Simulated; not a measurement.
# The vacancy V_Li (site 1) in Li2CdCl4 (Imma) at charge +1

How does the lattice of Li2CdCl4 (Imma) respond to V_Li (site 1) at charge +1, and which states lie at the filling edge? The model is a cell of 28 host atoms with 1 Li taken out.

Program: an electronic-structure code. Level of theory: plane-wave PAW DFT, PBEsol; relaxation and single points of a defect supercell at fixed charge in a uniform background. Results are calculated unless marked as measured.

### 1. The structure

The cell holds 27 atoms: 7 Li, 4 Cd and 16 Cl. Cell: a = 7.381 Å, b = 7.622 Å, c = 10.470 Å, α = 90.0°, β = 90.0°, γ = 90.0°. It derives from Li2CdCl4 (space group Imma). Nearest the centre at fractional (0.500, 0.250, 0.642): Cl13 at 2.37 Å, Cl17 at 2.37 Å, Cl15 at 2.41 Å, Cl18 at 2.41 Å, Cl20 at 4.20 Å, Cl25 at 4.20 Å, Cd11 at 4.20 Å, Cd9 at 4.20 Å. The cell carries charge +1.

Known beforehand: the electronic dielectric constant, (3.06, 3.23, 3.17), and the static one, (7.84, 7.61, 7.09), computed on the host (DFPT, PBEsol).

The cell's shortest repeat is 7.4 Å.

Spin is on, and the cell's moment is fixed at 2 μB.

### 2. Geometry, PBEsol

The atoms start from small random displacements, which break the site symmetry. Forces are taken at one point at (¼, ¼, ¼). The cell holds 1 electron fewer than the neutral one, with a uniform background that keeps it neutral on the whole. The moment is locked at 2 μB to get this spin state; other moments, where tried, are runs of their own.

qp1_M2.relax/input.yaml reads:

```yaml
crystal:
  lattice:
    - [7.38107252, 0.0, 0.0]
    - [0.0, 7.62159507, 0.0]
    - [0.0, 0.0, 10.4702503]
  atoms:
    - { symbol: Li, position: [0.0, 0.75, 0.14211339] }
    - { symbol: Li, position: [0.25, 0.75, 0.75] }
    - { symbol: Li, position: [0.75, 0.25, 0.25] }
    - { symbol: Li, position: [0.25, 0.25, 0.25] }
    - { symbol: Li, position: [0.75, 0.75, 0.75] }
    - { symbol: Li, position: [0.0, 0.25, 0.85788661] }
    - { symbol: Li, position: [0.5, 0.75, 0.35788661] }
    - { symbol: Cd, position: [0.0, 0.0, 0.5] }
    - { symbol: Cd, position: [0.5, 0.5, 0.0] }
    - { symbol: Cd, position: [0.0, 0.5, 0.5] }
    - { symbol: Cd, position: [0.5, 0.0, 0.0] }
    - { symbol: Cl, position: [0.0, 0.01881219, 0.25516797] }
    - { symbol: Cl, position: [0.5, 0.51881219, 0.75516797] }
    - { symbol: Cl, position: [0.253108, 0.75, 0.99621889] }
    - { symbol: Cl, position: [0.753108, 0.25, 0.49621889] }
    - { symbol: Cl, position: [0.0, 0.48118781, 0.25516797] }
    - { symbol: Cl, position: [0.5, 0.98118781, 0.75516797] }
    - { symbol: Cl, position: [0.246892, 0.25, 0.49621889] }
    - { symbol: Cl, position: [0.746892, 0.75, 0.99621889] }
    - { symbol: Cl, position: [0.253108, 0.25, 0.00378111] }
    - { symbol: Cl, position: [0.753108, 0.75, 0.50378111] }
    - { symbol: Cl, position: [0.0, 0.51881219, 0.74483203] }
    - { symbol: Cl, position: [0.5, 0.01881219, 0.24483203] }
    - { symbol: Cl, position: [0.246892, 0.75, 0.50378111] }
    - { symbol: Cl, position: [0.746892, 0.25, 0.00378111] }
    - { symbol: Cl, position: [0.0, 0.98118781, 0.74483203] }
    - { symbol: Cl, position: [0.5, 0.48118781, 0.24483203] }
  host:
    repeats: [1, 1, 1]
    atoms:
      - { symbol: Li, position: [0.0, 0.75, 0.14211339] }
      - { symbol: Li, position: [0.5, 0.25, 0.64211339] }
      # ... 26 more atoms of the perfect host
total_charge: 1
basis:
  ecutwfc: 420
  xc_grid: 2
hamiltonian:
  xc: pbesol
  pseudopotentials: { kind: paw, paw: { folder: soft_1 }, xc_functional: pbe }
kpoints:
  mp_grid: { grid: [1, 1, 1], shift: [0.25, 0.25, 0.25] }
magnetization:
  spin_polarized: true
  initial_magnetization: 2
  spin_locking: { lock_magnetization: hard }
scf:
  occupations: { method: fixed }
  max_iter: 100
output:
  forces: true
  charged_corrections:
    epsilon: [3.06, 3.23, 3.17]
    static_epsilon: [7.84, 7.61, 7.09]
    defect_position: [0.5, 0.25, 0.642113]
relax:
  f_tol: 0.02
  max_steps: 80
  random_displacement: { seed: 7586 }
checkpoint:
  write: "../qp1_M2.relax.run"
  compress: false
  write_wavefunctions: true
  write_every: 100000
```

On the command line:

```console
> dft run input.yaml --threads 4 --pin off --max-ram 15073MiB --backend cpu --events-out ev --progress --plain --runs-dir out
```

Numbers of over 12 decimals in the logs are rounded to 6 here.

The program printed:

```text
[... repeated set-up lines and file paths are left out, and long positions are rounded to six places ...]
Engine: dft, aarch64-unknown-linux-gnu
Pseudopotentials: kind: paw
Pseudopotential: Li, paw, valence charge 3, recommended cutoff 420 eV (normal), soft_1/Li.paw
Pseudopotential: Cd, paw, valence charge 20, recommended cutoff 420 eV (normal), soft_1/Cd.paw
Pseudopotential: Cl, paw, valence charge 7, recommended cutoff 420 eV (normal), soft_1/Cl.paw
Functional definition: PBEsol
  exchange = pbesol_x
  correlation = pbesol_c
Crystal: 27 atoms, lattice volume = 589.010 Å³
Basis set: ecut = 420 eV, 11523 PW (Γ), exchange–correlation on 100×108×144 points (8 copies of the dense FFT grid, shifted against one another)
Bands: 134, of which v1, the nominal top of the filled ones, is band 106 counted from 1 (105 counted from 0)
Symmetry: 1 space group operations
k-points: 1
Non-local potential: Li, projectors of the file, l = 0: 3, l = 1: 2, l = 2: 1
Non-local potential: Cd, projectors of the file, l = 0: 3, l = 1: 2, l = 2: 2, l = 3: 1
Non-local potential: Cl, projectors of the file, l = 0: 2, l = 1: 2, l = 2: 1
PAW form: soft (Blöchl's): semilocal exchange-correlation on the pseudo side does not see the compensation charge
PAW frozen core: Cd, regenerated for the run's functional, and the local potential with it (the file was generated under x = pbe(κ = 0.804, μ = 0.219515), c = pbe(β = 0.066725))
PAW frozen core: Cl, regenerated for the run's functional, and the local potential with it (the file was generated under x = pbe(κ = 0.804, μ = 0.219515), c = pbe(β = 0.066725))
PAW one-centre angular grid: Li, 110 points (default); XC on 64 Gauss nodes
PAW one-centre angular grid: Cd, 590 points (default); XC on 64 Gauss nodes
PAW one-centre angular grid: Cl, 110 points (default); XC on 64 Gauss nodes
Initial density: superposition of atomic densities (chi_scale 0.1, normalization cell, long waves kept (reshape's long-wave potential 0.27 eV rms))
Starting moments: Σ|m| = 2 μB on 27 of 27 sites
Initial wavefunctions: pseudopotential atomic-orbital guess
Functional: x = pbesol(κ = 0.804, μ = 0.123457), c = pbesol(β = 0.046)
SCF iter   1: F=—  HF=-51193.875696 eV  |F-HF|=—  |Δ(HF+E_count)|=         —  Δρ=4.89e-2 (↑4.17e-2 ↓4.89e-2)  dr2=7.21e1  dr2_m=4.09e-1  M=2.000 μB ∫|m|=2.039 μB  β_m=0.30  ethr=3.10e-3  ⟨swp⟩=5.0  Hψ=884  notcnv=0  defer=50
preconditioner: auto → Resta (q_TF=auto, 2.301 Å⁻¹)  ε∞=3.1  [insulator: Δε(μ)=0.087 eV  Ē_g=13.696 eV  n_scr=122 (ndim 8)  ℏωp=19.7 eV  f_vac=0.026  ε∞_Penn≈3.1]
spin=Collinear: Resta preconditioning applied to the charge; magnetization (m = ρ↑ − ρ↓) channel mixes plain (no charge-response kernel on spin).
SCF iter   2: F=—  HF=-51175.894917 eV  |F-HF|=—  |Δ(HF+E_count)|=    1.80e1  Δρ=2.63e-2 (↑2.00e-2 ↓2.63e-2)  dr2=2.10e1  dr2_m=2.38e-1  M=2.000 μB ∫|m|=2.022 μB  β_m=0.41  ethr=3.10e-3  ⟨swp⟩=3.5  Hψ=512  notcnv=0  defer=52
SCF iter   3: F=—  HF=-51171.763844 eV  |F-HF|=—  |Δ(HF+E_count)|=    4.13e0  Δρ=2.26e-2 (↑6.04e-3 ↓2.26e-2)  dr2=1.28e1  dr2_m=5.57e-1  M=2.000 μB ∫|m|=2.102 μB  β_m=0.35  ethr=3.10e-3  ⟨swp⟩=3.5  Hψ=516  notcnv=0  defer=52
SCF iter   4: F=—  HF=-51170.487905 eV  |F-HF|=—  |Δ(HF+E_count)|=    1.28e0  Δρ=1.53e-2 (↑4.92e-3 ↓1.53e-2)  dr2=4.93e0  dr2_m=2.65e-1  M=2.000 μB ∫|m|=2.084 μB  β_m=0.47  ethr=3.10e-3  ⟨swp⟩=2.5  Hψ=262  notcnv=0  defer=52
SCF iter   5: F=—  HF=-51170.165160 eV  |F-HF|=—  |Δ(HF+E_count)|=   3.23e-1  Δρ=9.83e-3 (↑3.25e-3 ↓9.83e-3)  dr2=1.41e0  dr2_m=1.05e-1  M=2.000 μB ∫|m|=2.067 μB  β_m=0.58  ethr=2.33e-3  ⟨swp⟩=1.0  Hψ=286  notcnv=0  defer=51
SCF iter   6: F=—  HF=-51170.102890 eV  |F-HF|=—  |Δ(HF+E_count)|=   6.23e-2  Δρ=9.18e-3 (↑2.08e-3 ↓9.18e-3)  dr2=1.66e0  dr2_m=9.11e-2  M=2.000 μB ∫|m|=2.082 μB  β_m=0.47  ethr=6.66e-4  ⟨swp⟩=3.0  Hψ=371  notcnv=0  defer=52
SCF iter   7: F=—  HF=-51170.012849 eV  |F-HF|=—  |Δ(HF+E_count)|=   9.00e-2  Δρ=5.23e-3 (↑9.91e-4 ↓5.23e-3)  dr2=4.61e-1  dr2_m=3.55e-2  M=2.000 μB ∫|m|=2.089 μB  β_m=0.55  ethr=6.66e-4  ⟨swp⟩=1.5  Hψ=287  notcnv=0  defer=52
SCF iter   8: F=—  HF=-51170.006090 eV  |F-HF|=—  |Δ(HF+E_count)|=   6.76e-3  Δρ=4.88e-3 (↑6.79e-4 ↓4.88e-3)  dr2=3.11e-1  dr2_m=3.03e-2  M=2.000 μB ∫|m|=2.100 μB  β_m=0.44  ethr=2.18e-4  ⟨swp⟩=2.0  Hψ=226  notcnv=0  defer=52
SCF iter   9: F=—  HF=-51169.988256 eV  |F-HF|=—  |Δ(HF+E_count)|=   1.78e-2  Δρ=2.01e-3 (↑4.21e-4 ↓2.01e-3)  dr2=4.56e-2  dr2_m=5.88e-3  M=2.000 μB ∫|m|=2.097 μB  β_m=0.58  ethr=1.47e-4  ⟨swp⟩=1.0  Hψ=222  notcnv=0  defer=50
SCF iter  10: F=—  HF=-51169.992490 eV  |F-HF|=—  |Δ(HF+E_count)|=   4.23e-3  Δρ=3.92e-3 (↑3.00e-4 ↓3.92e-3)  dr2=1.56e-1  dr2_m=1.95e-2  M=2.000 μB ∫|m|=2.100 μB  β_m=0.45  ethr=2.15e-5  ⟨swp⟩=3.0  Hψ=346  notcnv=0  defer=52  recentre
SCF iter  11: F=—  HF=-51169.989870 eV  |F-HF|=—  |Δ(HF+E_count)|=   2.62e-3  Δρ=2.04e-3 (↑2.78e-4 ↓2.04e-3)  dr2=4.72e-2  dr2_m=5.82e-3  M=2.000 μB ∫|m|=2.102 μB  β_m=0.37  ethr=2.15e-5  ⟨swp⟩=2.5  Hψ=360  notcnv=0  defer=52
SCF iter  12: F=—  HF=-51169.988979 eV  |F-HF|=—  |Δ(HF+E_count)|=   8.92e-4  Δρ=1.10e-3 (↑1.52e-4 ↓1.10e-3)  dr2=9.14e-3  dr2_m=1.69e-3  M=2.000 μB ∫|m|=2.102 μB  β_m=0.31  ethr=2.15e-5  ⟨swp⟩=1.5  Hψ=223  notcnv=0  defer=50
SCF iter  13: F=—  HF=-51169.988702 eV  |F-HF|=—  |Δ(HF+E_count)|=   2.77e-4  Δρ=8.12e-4 (↑9.29e-5 ↓8.12e-4)  dr2=7.27e-3  dr2_m=8.91e-4  M=2.000 μB ∫|m|=2.104 μB  β_m=0.38  ethr=4.31e-6  ⟨swp⟩=1.5  Hψ=223  notcnv=0  defer=48
SCF iter  14: F=—  HF=-51169.988943 eV  |F-HF|=—  |Δ(HF+E_count)|=   2.41e-4  Δρ=1.68e-3 (↑7.41e-5 ↓1.68e-3)  dr2=2.53e-2  dr2_m=3.80e-3  M=2.000 μB ∫|m|=2.103 μB  β_m=0.34  ethr=3.43e-6  ⟨swp⟩=1.0  Hψ=222  notcnv=0  defer=51  recentre
SCF iter  15: F=—  HF=-51169.989086 eV  |F-HF|=—  |Δ(HF+E_count)|=   1.43e-4  Δρ=1.27e-3 (↑5.48e-5 ↓1.27e-3)  dr2=1.76e-2  dr2_m=2.14e-3  M=2.000 μB ∫|m|=2.105 μB  β_m=0.29  ethr=3.43e-6  ⟨swp⟩=1.5  Hψ=225  notcnv=0  defer=52
SCF iter  16: F=—  HF=-51169.988836 eV  |F-HF|=—  |Δ(HF+E_count)|=   2.49e-4  Δρ=3.75e-4 (↑4.24e-5 ↓3.75e-4)  dr2=1.28e-3  dr2_m=1.81e-4  M=2.000 μB ∫|m|=2.103 μB  β_m=0.22  ethr=3.43e-6  ⟨swp⟩=1.0  Hψ=222  notcnv=0  defer=52
SCF iter  17: F=—  HF=-51169.988821 eV  |F-HF|=—  |Δ(HF+E_count)|=   1.50e-5  Δρ=2.82e-4 (↑3.89e-5 ↓2.82e-4)  dr2=8.90e-4  dr2_m=1.10e-4  M=2.000 μB ∫|m|=2.104 μB  β_m=0.32  ethr=6.03e-7  ⟨swp⟩=1.0  Hψ=222  notcnv=0  defer=52
SCF iter  18: F=—  HF=-51169.988832 eV  |F-HF|=—  |Δ(HF+E_count)|=   1.08e-5  Δρ=2.05e-4 (↑2.89e-5 ↓2.05e-4)  dr2=4.05e-4  dr2_m=6.24e-5  M=2.000 μB ∫|m|=2.103 μB  β_m=0.35  ethr=4.20e-7  ⟨swp⟩=1.0  Hψ=222  notcnv=0  defer=52
[...]
SCF iter   7: F=—  HF=-51170.312351 eV  |F-HF|=—  |Δ(HF+E_count)|=   6.73e-7  Δρ=1.06e-5 (↑8.01e-6 ↓1.06e-5)  dr2=2.57e-6  dr2_m=7.53e-8  M=2.000 μB ∫|m|=2.107 μB  β_m=0.51  ethr=1.38e-8  ⟨swp⟩=1.5  Hψ=233  notcnv=0  defer=46
SCF iter   8: F=—  HF=-51170.312351 eV  |F-HF|=—  |Δ(HF+E_count)|=   3.00e-7  Δρ=4.55e-6 (↑3.53e-6 ↓4.55e-6)  dr2=4.03e-7  dr2_m=1.55e-8  M=2.000 μB ∫|m|=2.107 μB  β_m=0.70  ethr=1.21e-9  ⟨swp⟩=2.0  Hψ=356  notcnv=0  defer=46
SCF iter   9: F=—  HF=-51170.312351 eV  |F-HF|=—  |Δ(HF+E_count)|=   2.18e-7  Δρ=2.90e-6 (↑1.43e-6 ↓2.90e-6)  dr2=1.60e-7  dr2_m=6.77e-9  M=2.000 μB ∫|m|=2.107 μB  β_m=0.64  ethr=1.90e-10  ⟨swp⟩=2.0  Hψ=389  notcnv=0  defer=46
iter 10 did not close the SCF: its close was put off for a magnetic moment that had not settled (scf_convergence_deferred on its scf_iter line)
SCF iter  10: F=-51170.312351 eV  HF=-51170.312351 eV  |F-HF|=8.72e-9  |Δ(HF+E_count)|=   4.21e-9  Δρ=9.82e-7 (↑5.55e-7 ↓9.82e-7)  dr2=1.68e-8  dr2_m=9.92e-10  M=2.000 μB ∫|m|=2.107 μB  β_m=0.81  ethr=4.72e-11  ⟨swp⟩=4.0  Hψ=748  notcnv=0
SCF iter  11: F=-51170.312351 eV  HF=-51170.312351 eV  |F-HF|=4.77e-9  |Δ(HF+E_count)|=   1.37e-8  Δρ=7.75e-7 (↑1.95e-7 ↓7.75e-7)  dr2=1.00e-8  dr2_m=6.72e-10  M=2.000 μB ∫|m|=2.107 μB  ethr=7.92e-12  ⟨swp⟩=1.0  Hψ=629  notcnv=0
SCF 13 converged in 11 iterations: F = -51170.312351 eV  dr2 = 1.00e-8
relax step  13: F+E_penalty+E_count = -51170.31235087 eV  Δ(F+E_penalty+E_count) = -2.858e-4 eV  max|allowed force component| = 1.290e-2 eV/Å  Δτ_max = 0.0196 Å  (11 SCF iters, accepted)
NSCF: frozen V_eff on 1 k-points
the band table was solved once a step of the walk had ended and its energy, with any forces and stress, was formed, with the checks that follow a solve (1569 applications of the Hamiltonian). They found nothing against the state; [...]
SCF converged after 11 iterations
Stability checked in part: among states of this total moment the steps that led to this state did not find it unstable. No probe was made; neither looks for a lower state of another moment (fixed_total_moment; see scf.lower_state_search)
Magnetization: 2.0000 μB (107.0000 up, 105.0000 down)
Absolute magnetization: 2.1062 μB (∫|ρ↑−ρ↓|, with the PAW one-centre terms)
Spin contamination: 0.0026 ħ² per cell (⟨S²⟩ above its minimum at these occupations)
Per-site moments (μB) at R_I (Å): [(-0.000156718, 0.964009), (-0.000434032, 0.988620), (-0.000615588, 1.042395), [... 24 left out ...]
Free energy (F): -51170.312351 eV
Harris-Foulkes:  -51170.312351 eV  (|F-HF|=4.77e-9)
Internal energy: -51170.312351 eV  (E = F + TS)
E sigma→0 (E₀):  -51170.312351 eV
Fermi energy:    2.223869 (↑ 2.145067, ↓ 2.223869) eV
--- Per-component energies (eV) ---
  E_band       = -3190.121066
  E_kinetic    = 4303.006220
  E_local      = -24774.137201  (includes V_loc(G=0)·N_el)
  E_nonlocal   = 868.733447
  E_hartree    = 10758.156289
  E_xc         = -2373.953516
  E_vxc        = -2703.749152  (∫ρ·V_xc dr)
  E_paw        = -26547.749301  (= ΣΔE_a)
  E_vpaw       = -2400.291950  (= ΣTr[D̂ρ^β])
  E_aug_tail   = 0.004792  (compensation charges beyond the density's cutoff)
  E_ewald      = -13406.995840
  E_core_change = 2.622759  (= ΣΔE_core)
  E_smearing   = -0.000000  (= −TS)
  E_closure    = -0.000000  (closes the sum)
  E_deformation_potential = 10.645886  (in the stress; not in F)
  Σ components = -51170.312351   (vs F -51170.312351, Δ=0.00e0)
--- Forces (eV/Å), atoms counted from 1 ---
  atom   1  Li     0.00561782    -0.00238298     0.00133882
  atom   2  Li    -0.00423891    -0.00182696     0.00301786
  atom   3  Li     0.00321291     0.00101174    -0.00322030
  atom   4  Li    -0.00849708    -0.00146844     0.00167748
  atom   5  Li     0.00247526    -0.00195283    -0.00152947
  atom   6  Li    -0.00307488     0.00522617     0.00081614
  atom   7  Li    -0.00244483     0.00210788    -0.00149650
  atom   8  Cd     0.00028112     0.00132783    -0.00266866
  atom   9  Cd     0.00094696    -0.00128123    -0.00137958
  atom  10  Cd     0.00098178     0.00023148     0.00072233
  atom  11  Cd    -0.00092488    -0.00131025     0.00345389
  atom  12  Cl    -0.00379965    -0.00156755    -0.00287781
  atom  13  Cl     0.00531483     0.00063464     0.00082483
  atom  14  Cl     0.00463047    -0.00788746     0.00135735
  atom  15  Cl    -0.00168728    -0.01056379     0.00114950
  atom  16  Cl     0.00008508     0.00038735    -0.00309855
  atom  17  Cl     0.00372068    -0.00033395    -0.00068754
  atom  18  Cl    -0.00076350     0.00232598    -0.00040767
  atom  19  Cl     0.00364169    -0.00433865    -0.00155227
  atom  20  Cl    -0.00362880     0.00324622    -0.00378254
  atom  21  Cl     0.00173331     0.00675296     0.00044983
  atom  22  Cl     0.00114073    -0.00066393     0.00196037
  atom  23  Cl    -0.00426563    -0.00360081    -0.00159701
  atom  24  Cl     0.00274712     0.00213855     0.00162853
  atom  25  Cl     0.00030984     0.01290438     0.00170452
  atom  26  Cl    -0.00038784    -0.00132662     0.00368930
  atom  27  Cl    -0.00314298     0.00219724     0.00048198
  max |Σ_I F_I| component: 2.52e-5 eV/Å
--- Charged-cell corrections in eV (Makov–Payne, q = +1.000 e, ε = [7.840, 7.610, 7.090]) ---
  F (periodic)     = -51170.312351  (uncorrected; the corrections below are reported, never added to it)
  E_corr1          = +0.307705  (monopole, q²α_M/2ε̄L, of the cell on which ε is isotropic)
  F Makov-Payne    = -51170.004646  (F + E_corr1; no measured alignment; for a localised charge, not one spread in a band: unchecked)
  no potential alignment in this run, which stands beside a crystal: run the host's input off dft write-host-input, and read the two finished runs by dft place-levels (neither reads a slab, a wire or a sheet, whose cell leaves a vacuum)
--- Band table (eV) ---
  k-point 0 ↑: bands = ["-97.8268", "-97.7960", "-97.7615", "-97.7098", [... 126 left out ...] "11.5527", "11.6380", "11.7034", "11.7511"]
  k-point 0 ↓: bands = ["-97.8137", "-97.7857", "-97.7285", "-97.6837", [... 126 left out ...] "11.5875", "11.6752", "11.7365", "11.7859"]
--- Relaxed structure (13 steps of the walk, 12 accepted, 0 SCFs on fresh bases) ---
  F+E_penalty+E_count = -51170.31235087 eV   max|allowed force component| = 1.290e-2 eV/Å
  atoms:
    - { symbol: Li, position: [-0.003190, 0.753842, 0.150150] }
    - { symbol: Li, position: [0.210778, 0.751873, 0.757260] }
    - { symbol: Li, position: [0.750779, 0.252723, 0.253447] }
    - { symbol: Li, position: [0.255766, 0.257069, 0.255343] }
    - { symbol: Li, position: [0.781222, 0.752623, 0.754578] }
    - { symbol: Li, position: [-0.000826, 0.251468, 0.859485] }
    - { symbol: Li, position: [0.497961, 0.751995, 0.363486] }
    - { symbol: Cd, position: [0.002362, 0.009582, 0.495096] }
    - { symbol: Cd, position: [0.498909, 0.507789, 0.005890] }
    - { symbol: Cd, position: [-0.004168, 0.496308, 0.495434] }
    - { symbol: Cd, position: [0.499008, -0.002846, 0.006479] }
    - { symbol: Cl, position: [0.002467, 0.027765, 0.250373] }
    - { symbol: Cl, position: [0.495459, 0.575993, 0.755638] }
    - { symbol: Cl, position: [0.248420, 0.753653, 1.004315] }
    - { symbol: Cl, position: [0.754401, 0.249085, 0.494771] }
    - { symbol: Cl, position: [0.002273, 0.479760, 0.250505] }
    - { symbol: Cl, position: [0.495524, 0.924741, 0.755302] }
    - { symbol: Cl, position: [0.244031, 0.258585, 0.496554] }
    - { symbol: Cl, position: [0.749144, 0.752674, 1.001193] }
    - { symbol: Cl, position: [0.263175, 0.252839, -0.004933] }
    - { symbol: Cl, position: [0.761610, 0.751971, 0.500969] }
    - { symbol: Cl, position: [-0.004088, 0.516831, 0.743870] }
    - { symbol: Cl, position: [0.499908, 0.023304, 0.249280] }
    - { symbol: Cl, position: [0.235905, 0.752103, 0.502332] }
    - { symbol: Cl, position: [0.735981, 0.250887, -0.005404] }
    - { symbol: Cl, position: [-0.003264, 0.988171, 0.742340] }
    - { symbol: Cl, position: [0.505243, 0.483860, 0.248053] }
```

The job ended after 91 s (4 threads of Arm Neoverse V2, shared host; peak memory 1.1 GiB).

Relaxation path:

| step | energy less that of the first step (eV) | largest force component (eV/Å) |
| --- | --- | --- |
| 1 | 0.0000 | 0.3542 |
| 2 | -0.1472 | 0.1384 |
| 3 | -0.1770 | 0.0780 |
| 4 | -0.1879 | 0.0394 |
| 5 | -0.1924 | 0.0560 |
| 6 | -0.2321 | 0.1964 |
| 7 | -0.2370 | 0.4328 |
| 8 | -0.3005 | 0.1924 |
| 9 | -0.2661 | 0.2739 |
| 10 | -0.3169 | 0.0851 |
| 11 | -0.3212 | 0.0588 |
| 12 | -0.3232 | 0.0306 |
| 13 | -0.3235 | 0.0129 |

Relaxation step 9 was tried and not accepted.

The atoms that moved most (Å, from the sites as typed, ahead of the random displacement, the mean shift of all atoms taken out):

| atom | dx | dy | dz | length |
| --- | --- | --- | --- | --- |
| Cl17 | -0.026 | -0.451 | -0.008 | 0.452 |
| Cl13 | -0.027 | 0.415 | -0.004 | 0.416 |
| Li2 | -0.283 | -0.007 | 0.067 | 0.290 |
| Li5 | 0.237 | -0.001 | 0.039 | 0.240 |
| Cl25 | -0.074 | -0.014 | -0.105 | 0.129 |
| Cl20 | 0.081 | 0.001 | -0.101 | 0.129 |
| Cd8 | 0.024 | 0.052 | -0.061 | 0.083 |
| Cl14 | -0.028 | 0.007 | 0.075 | 0.081 |

Final coordinates:

```xyz
27
Lattice="7.3811 0.0000 0.0000 0.0000 7.6216 0.0000 0.0000 0.0000 10.4703" Properties=species:S:1:pos:R:3 pbc="T T T"
Li   -0.0235    5.7455    1.5721
Li    1.5558    5.7305    7.9287
Li    5.5416    1.9261    2.6537
Li    1.8878    1.9593    2.6735
Li    5.7663    5.7362    7.9006
Li   -0.0061    1.9166    8.9990
Li    3.6755    5.7314    3.8058
Cd    0.0174    0.0730    5.1838
Cd    3.6825    3.8702    0.0617
Cd   -0.0308    3.7827    5.1873
Cd    3.6832   -0.0217    0.0678
Cl    0.0182    0.2116    2.6215
Cl    3.6570    4.3900    7.9117
Cl    1.8336    5.7440   10.5154
Cl    5.5683    1.8984    5.1804
Cl    0.0168    3.6565    2.6228
Cl    3.6575    7.0480    7.9082
Cl    1.8012    1.9708    5.1990
Cl    5.5295    5.7366   10.4827
Cl    1.9425    1.9270   -0.0516
Cl    5.6215    5.7312    5.2453
Cl   -0.0302    3.9391    7.7885
Cl    3.6899    0.1776    2.6100
Cl    1.7412    5.7322    5.2595
Cl    5.4323    1.9122   -0.0566
Cl   -0.0241    7.5314    7.7725
Cl    3.7292    3.6878    2.5972
```

The largest force component ends at 0.0129 eV/Å, within the tolerance of 0.02 eV/Å. The energy fell by 0.32 eV, counted from the randomly displaced start.

The atoms nearest to the centre after the run:

| atom | distance (Å) |
| --- | --- |
| Cl18 | 2.428 |
| Cl15 | 2.430 |
| Cl17 | 2.748 |
| Cl13 | 2.754 |
| Cl25 | 4.081 |
| Cl20 | 4.088 |
| Cd11 | 4.274 |
| Cd9 | 4.286 |
| Cl26 | 4.304 |
| Cl22 | 4.321 |
| Li6 | 4.331 |

Among the atoms that came to bonding distance: Cl13–Cl17 2.66 Å (from 3.52).

[end of part 1 of 2]

[Logs are printed without paths, hosts, clocks, repeated set-up lines and the standing remarks that a program may print on its own settings, such as how far it seeks lower states.]

[Hosts, paths, dates, database ids (printed as entryN), source tags and the programs' standing remarks are cut or masked in the printed files.]

[A defect's name tells the site on which it was built; relaxed atoms can leave that site.]

[For some hosts the program warned that the k-mesh of the response run may be too coarse for force constants and the static dielectric constant; such warnings are not shown here.]
